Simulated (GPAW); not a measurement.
# HgTe (Coloradoite): convergence and level of theory in optics, part 2 of 2

How far do the settings move the optical read-outs of HgTe (Coloradoite)? The cell comes from an older database entry, whose edges can differ from later determinations, mostly by under a per cent.

GPAW 26.7.0; DFT, LDA, plane-wave PAW (GPAW data sets), scalar-relativistic, RPA, optical limit.

So far. Step 2 (Ground state): There are states at the Fermi level within the smearing, so the occupations stay smeared and the carriers get a Drude term. Step 5 (ALDA kernel): The conductivity's main peak above 1 eV goes from 4.26 to 4.25 eV, at about the same cost with the bands' step included (this step alone took 49 s, against 47 s).

The database entry behind the starting cell differs from later determinations by our own check (about 0.5 % short), so it need not match the best structure at ambient conditions.

## 7. Local-field cutoff, 20 eV

Local fields come from the short-wavelength part of the response; the cutoff sets how many plane waves describe it.

The input, df.py:

```python
from gpaw.response.df import DielectricFunction

df = DielectricFunction('full.gpw', frequencies={'type': 'nonlinear', 'domega0': 0.03, 'omega2': 8},
                        ecut=20,
                        eta=0.1,
                        nbands=45,
                        rate=0.03,
                        txt='df.txt')
for direction in ['x']:
    df.get_dielectric_function(xc='RPA', direction=direction, filename=f'df_{direction}.csv')
```

Launch:

```sh
$ OMP_NUM_THREADS=1 python df.py
```

The log of the run:

```text
Using integrator: PointIntegrator
NonLinearFrequencyDescriptor(from 0.000 to 97.120 eV, 538 points)
Nonperiodic BCs:  [False False False]
Using integrator: PointIntegrator
NonLinearFrequencyDescriptor(from 0.000 to 97.120 eV, 538 points)
Nonperiodic BCs:  [False False False]
Using integrator: PointIntegrator

Calculating chi0 body with:
    Ground state adapter containing:
    Number of spins: 1
    Number of kpoints: 4096
    Number of irreducible kpoints: 145
    Number of completely occupied states: 10
    Number of partially occupied states: 13

[...]
Integral kind: spectral function wings

Calculating drude chi0 with:
    Number of frequency points:538
    Plasma frequency decay rate: 0.03 eV

    Ground state adapter containing:
    Number of spins: 1
    Number of kpoints: 4096
    Number of irreducible kpoints: 145
    Number of completely occupied states: 10
    Number of partially occupied states: 13

Symmetries of q_c:
    Direct symmetries (Uq -> q): 24
    Indirect symmetries (TUq -> q): 24
In total 48 allowed symmetries.

145 groups of equivalent kpoints. 96.4599609375% reduction.

Integral kind: intraband
Plasma frequency:
[[0.29+0.j 0.  +0.j 0.  -0.j]
 [0.  +0.j 0.29+0.j 0.  -0.j]
 [0.  -0.j 0.  -0.j 0.29+0.j]]
```

The job ended after 46 s (1 thread of Arm Neoverse V1, shared host; peak memory 0.27 GiB).

Read-outs, printed or worked out from the files:

* main peak of the optical conductivity above 1 eV, first axis: 4.256 eV

The local-field cutoff is low, so local fields may not be converged.

The Im ε has structure finer than the step of the table below, so its rows give means over 0.5 eV, whole bins alone (the curve runs from 0.305 to 19.9 eV). Peaks (eV: height): base run 0.34: 7.62, 1.11: 8.26, 2.02: 12.2, 4.24: 11.4, 5.77: 6.59; local-field cutoff, 20 eV 0.34: 7.74, 1.11: 8.63, 2.02: 12.9, 4.24: 11.2, 5.77: 6.50.

The runs together. The Im ε by photon energy; means over each step:

```tsv
photon energy (eV)	base run	local-field cutoff, 20 eV
1.0	6.39	6.67
1.5	9.88	10.5
2.0	11.6	12.2
2.5	8.48	8.76
3.0	7.17	7.41
3.5	6.55	6.70
4.0	9.60	9.61
4.5	9.35	8.91
5.0	6.33	6.00
5.5	5.65	5.49
6.0	5.99	5.91
6.5	4.50	4.42
7.0	3.57	3.50
7.5	2.56	2.51
8.0	1.92	1.92
8.5	1.68	1.73
9.0	1.59	1.71
9.5	1.71	1.79
10.0	1.65	1.51
10.5	1.20	1.12
11.0	0.973	0.954
11.5	0.939	0.931
12.0	0.859	0.862
12.5	0.822	0.826
13.0	0.713	0.719
13.5	0.609	0.633
14.0	0.643	0.709
14.5	0.608	0.641
15.0	0.533	0.554
15.5	0.501	0.518
16.0	0.420	0.440
16.5	0.433	0.445
17.0	0.451	0.474
17.5	0.479	0.512
18.0	0.496	0.528
18.5	0.454	0.482
19.0	0.420	0.442
19.5	0.390	0.411
```

The conductivity's main peak above 1 eV stays at 4.26 eV, at about the same cost with the bands' step included (this step alone took 46 s, against 47 s).

## 8. Carrier damping, 0.4 eV

The carriers' scattering rate is a typed number in the Drude term.

The input, df.py:

```python
from gpaw.response.df import DielectricFunction

df = DielectricFunction('full.gpw', frequencies={'type': 'nonlinear', 'domega0': 0.03, 'omega2': 8},
                        ecut=50,
                        eta=0.1,
                        nbands=45,
                        rate=0.4,
                        txt='df.txt')
for direction in ['x']:
    df.get_dielectric_function(xc='RPA', direction=direction, filename=f'df_{direction}.csv')
```

Launch:

```sh
$ OMP_NUM_THREADS=1 python df.py
```

The log of the run:

```text
Using integrator: PointIntegrator
NonLinearFrequencyDescriptor(from 0.000 to 97.120 eV, 538 points)
Nonperiodic BCs:  [False False False]
Using integrator: PointIntegrator
NonLinearFrequencyDescriptor(from 0.000 to 97.120 eV, 538 points)
Nonperiodic BCs:  [False False False]
Using integrator: PointIntegrator

Calculating chi0 body with:
    Ground state adapter containing:
    Number of spins: 1
    Number of kpoints: 4096
    Number of irreducible kpoints: 145
    Number of completely occupied states: 10
    Number of partially occupied states: 13

[...]
Integral kind: spectral function wings

Calculating drude chi0 with:
    Number of frequency points:538
    Plasma frequency decay rate: 0.4 eV

    Ground state adapter containing:
    Number of spins: 1
    Number of kpoints: 4096
    Number of irreducible kpoints: 145
    Number of completely occupied states: 10
    Number of partially occupied states: 13

Symmetries of q_c:
    Direct symmetries (Uq -> q): 24
    Indirect symmetries (TUq -> q): 24
In total 48 allowed symmetries.

145 groups of equivalent kpoints. 96.4599609375% reduction.

Integral kind: intraband
Plasma frequency:
[[0.29+0.j 0.  +0.j 0.  -0.j]
 [0.  +0.j 0.29+0.j 0.  -0.j]
 [0.  -0.j 0.  -0.j 0.29+0.j]]
```

Run time: 48 s. Hardware: 1 thread; peak memory 0.34 GiB.

Read-outs, printed or worked out from the files:

| Quantity | Value |
| --- | --- |
| main peak of the optical conductivity above 1 eV, first axis | 4.264 eV |

The runs together. The Im ε by photon energy; read off at these points:

```tsv
photon energy (eV)	base run	carrier damping, 0.4 eV
0.3	6.81	-
1.0	6.05	-
2.0	12.1	12.1
3.0	7.18	7.19
3.2	7.58	7.58
4.0	9.46	9.46
4.2	11.1	11.1
5.0	6.61	6.61
6.0	5.78	5.78
7.0	3.79	3.79
8.0	1.84	1.84
9.0	1.59	1.59
10.0	1.76	1.76
11.0	0.957	0.957
12.0	0.860	0.860
13.0	0.717	0.717
14.0	0.635	0.635
15.0	0.514	0.514
16.0	0.419	0.419
17.0	0.453	0.453
18.0	0.495	0.495
19.0	0.414	0.414
```

The conductivity's main peak above 1 eV stays at 4.26 eV, at about the same cost with the bands' step included (this step alone took 48 s, against 47 s).

The most distinct maxima of the Im ε (base run) lie at 0.34, 1.11, 2.02, 4.24 and 5.77 eV, the highest at 2.02 eV.

## 9. Runs side by side

Missteps, static runs and runs along another axis are left out of this table.

Times include the step that made the bands; memory is that of the last step alone.

Times are for 1 thread of Arm Neoverse V1, shared host. The series side by side:

```tsv
no.	run	main peak of the optical conductivity above 1 eV, first axis (eV)	time	memory (GiB)
1	dielectric function, RPA	4.264	5.5 min	0.34
2	ALDA kernel	4.252	5.5 min	0.77
3	local-field cutoff, 20 eV	4.256	5.5 min	0.27
4	carrier damping, 0.4 eV	4.264	5.5 min	0.34
```

## 10. What came out

```yaml
main_peak_of_the_optical_conductivity_above_1_ev_first_axis: 4.26 eV
```

The conductivity's main peak above 1 eV changes by under 1 % in “ALDA kernel”, “local-field cutoff, 20 eV” and “carrier damping, 0.4 eV”. The carriers' damping of 0.03 eV is typed, not computed; it shapes the response at the lowest energies. Spin-orbit coupling is left out although heavy atoms are present. The sum runs over mesh points, so small or evenly spaced maxima can still be ripples of the mesh. In this version of GPAW the matrix elements of the optical limit are incomplete, which can lower ε − 1 by up to a tenth where first-row anions or d states rule, and shift it by more in d metals. GPAW's carrier term has the form −ωp²/(ω + i·rate)², which damps like twice the rate and fails at low energy, so the curves leave the lowest energies out.

[Machine, clock and banner lines and Python warnings are left out of the logs.]

[Logs are printed without paths, hosts, clocks, repeated set-up lines and the standing remarks that a program may print on its own settings, such as how far it seeks lower states.]

[Hosts, paths, dates, database ids (printed as entryN), source tags and the programs' standing remarks are cut or masked in the printed files.]
